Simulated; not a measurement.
## Pd (Fm-3m, 1 atom in the cell): vibrational entropy S against temperature, fitted and tested on a withheld row

System: Pd (Fm-3m, 1 atom in the cell), 1 Pd in the cell. Cell as run: a = 2.788, b = 2.788, c = 2.788 Å, angles 60.0, 60.0, 60.0°, 1 atoms. From the study “Pd (Fm-3m, 1 atom in the cell): phonons and vibrational spectra”.

Method: DFT PBE, scalar-relativistic, plane waves, PAW. Settings shared by all rows: cutoff 420 eV, 20×20×20 k-mesh, 4×4×4 q-mesh, Methfessel-Paxton occupations, smearing width 0.2 eV. Some magnetic starts kept moments in single points, but the one carried on lost them, and the others were not relaxed, so the runs shown are non-magnetic; if the real compound is magnetic, its cell and modes can differ much. These are harmonic frequencies at zero temperature: anharmonic shifts, linewidths and thermal expansion are left out.

Harmonic thermodynamic functions per atom, from the density of states. Interpolated from a 4×4×4 q mesh.

Computed values, one withheld:

| temperature (K) | vibrational entropy S (J/mol-atom/K) |
| --- | --- |
| 0 | 0.00 |
| 50 | 3.93 |
| 100 | 13.33 |
| 200 | 27.76 |
| 300 | 37.28 |
| 400 | 44.25 |
| 500 | 49.71 |
| 600 | 54.20 |
| 700 | 58.02 |
| 800 | 61.33 |
| 900 | 64.25 |
| 1000 | ? |

**Question.** What vibrational entropy S should the row at temperature = 1000 K hold? Fit a suitable law to the other rows.

**Law.** At high temperature the harmonic entropy is S = 3R [ln(T/θ₀) + 1] + b/T², with kθ₀ the geometric mean of ħω, so S − 3R ln T is a straight line in 1/T² (3R = 24.943 J/(mol K), T in K). Only rows from 300 K up are used. In symbols, S − 3R ln T = c0 + c1 (10⁴/T²), with vibrational entropy S in J/mol-atom/K.

**Fit.** Least squares on 7 rows: the means are 0.0413953 for 10⁴/T² and -105.296 for S − 3R ln T; the sums about the means are Sxx = 0.00744136 and Sxy = 0.0326867. So c1 = Sxy/Sxx = 4.3926 and c0 = -105.296 − c1 × 0.0413953 = -105.478.

| temperature (K) | 10⁴/T² | S − 3R ln T | computed | fit | computed − fit |
| --- | --- | --- | --- | --- | --- |
| 300 | 0.11111 | -104.9917 | 37.28 | 37.282 | -0.002 |
| 400 | 0.0625 | -105.1975 | 44.25 | 44.244 | 0.006 |
| 500 | 0.04 | -105.3035 | 49.71 | 49.711 | -0.001 |
| 600 | 0.027778 | -105.3612 | 54.20 | 54.205 | -0.005 |
| 700 | 0.020408 | -105.3862 | 58.02 | 58.018 | 0.002 |
| 800 | 0.015625 | -105.4069 | 61.33 | 61.328 | 0.002 |
| 900 | 0.012346 | -105.4249 | 64.25 | 64.251 | -0.001 |

The intercept is 3R (1 − ln θ₀), so θ₀ = exp(1 − c0/3R) = 187 K, or 130 cm⁻¹.

**Prediction.** At temperature = 1000 K, 10⁴/T² = 0.01, the fit gives S − 3R ln T = -105.4341, so the law predicts 66.869 J/mol-atom/K. The computed value is 66.87 J/mol-atom/K, within one unit of its last digit of the prediction. The row lies beyond the fitted rows, so this is an extrapolation.

The run (DFPT phonons, PBE, Pd, 1 atom, k-mesh 20×20×20, cutoff 420 eV, q-mesh 4×4×4) took 2.1 min on 4 threads of Arm Neoverse V2, shared host.

[Hosts, paths, dates, database ids (printed as entryN), source tags and the programs' standing remarks are cut or masked in the printed files.]
